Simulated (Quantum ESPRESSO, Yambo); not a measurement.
A series of runs on WS2 (Tungstenite).

```cif
data_structure
_symmetry_space_group_name_H-M 'P 1'
_symmetry_Int_Tables_number 1
_cell_length_a 3.1532
_cell_length_b 3.1532
_cell_length_c 12.3230
_cell_angle_alpha 90.000
_cell_angle_beta 90.000
_cell_angle_gamma 120.000
_cell_volume 106.11
loop_
_atom_site_label
_atom_site_type_symbol
_atom_site_fract_x
_atom_site_fract_y
_atom_site_fract_z
_atom_site_occupancy
W1 W 0.33333 0.66667 0.25000 1
W2 W 0.66667 0.33333 0.75000 1
S3 S 0.33333 0.66667 0.62250 1
S4 S 0.66667 0.33333 0.12250 1
S5 S 0.33333 0.66667 0.87750 1
S6 S 0.66667 0.33333 0.37750 1
```

The cell and positions come from the Crystallography Open Database and are kept as given unless a step says otherwise. Spin-orbit coupling is left out unless a run names it.

Gaps on the mesh. One mesh (6×6×2), Godby-Needs plasmon pole, 182 bands in every cell; hydrostatic strain per length. Fractional positions are the same in all cells, though this structure has free coordinates, so these are clamped-ion slopes. Program: Yambo 5.3.0.

| run | strain (%) | PBE gap (eV) | G0W0 gap (eV) |
| --- | --- | --- | --- |
| -2 % | -2 | 0.912 | 1.285 |
| -1 % | -1 | 0.949 | 1.320 |
| +0 % | 0 | 0.981 | 1.351 |
| +2 % | 2 | 1.029 | 1.395 |

Question: Fit the last column against the strain by a parabola and predict the withheld run, +1 % (strain = 1). How good is the prediction?

A parabola y = a + b x + c x² by least squares on 4 rows; the slopes between neighbouring rows, +0.0359, +0.0302 and +0.0224 eV per %, show how far the series bends.

G0W0: 1.351 +0.0277 x −0.0027 x² eV, with an r.m.s. residual of 0.000 eV. It predicts 1.376 eV; the run gave 1.376 eV, a miss of +0.000 eV, 0 % of the range of the series. The prediction is good.

At zero strain the slopes are +29 (PBE) and +28 (G0W0) meV per %. A change of 1 % in length is 3 % in volume, so the volume deformation potential of this gap is 0.92 eV in G0W0.

Limits: not at the basis limit; no spin-orbit coupling; coarse k mesh.

Measured cost of this study's runs, whether or not they are used above (PBE, WS2, 6 atoms, k-mesh 6×6×2, cutoff 62 Ry), on shared hosts:

| program | run | bands | hardware | runs | wall time |
| --- | --- | --- | --- | --- | --- |
| Quantum ESPRESSO's pw.x | SCF | – | 4 MPI ranks of Arm Neoverse V1 | 5 | 19 to 23 s each |
| Quantum ESPRESSO's pw.x | states at fixed density | 182 | 4 MPI ranks of Arm Neoverse V1 | 5 | 48 to 58 s each |

Each time is that of one step. Some steps read the files of earlier runs, which need not all be listed here.

[Paths, hosts, dates, memory and timing lines, banners, echoed tables and standing remarks are left out of the program output.]

[Logs are printed without paths, hosts, clocks, repeated set-up lines and the standing remarks that a program may print on its own settings, such as how far it seeks lower states.]

[Runs of the session that timed out or met a known fault of the program may be left out.]

[Hosts, paths, dates, database ids (printed as entryN), source tags and the programs' standing remarks are cut or masked in the printed files.]

[This study's Quantum ESPRESSO runs used version 7.5.]
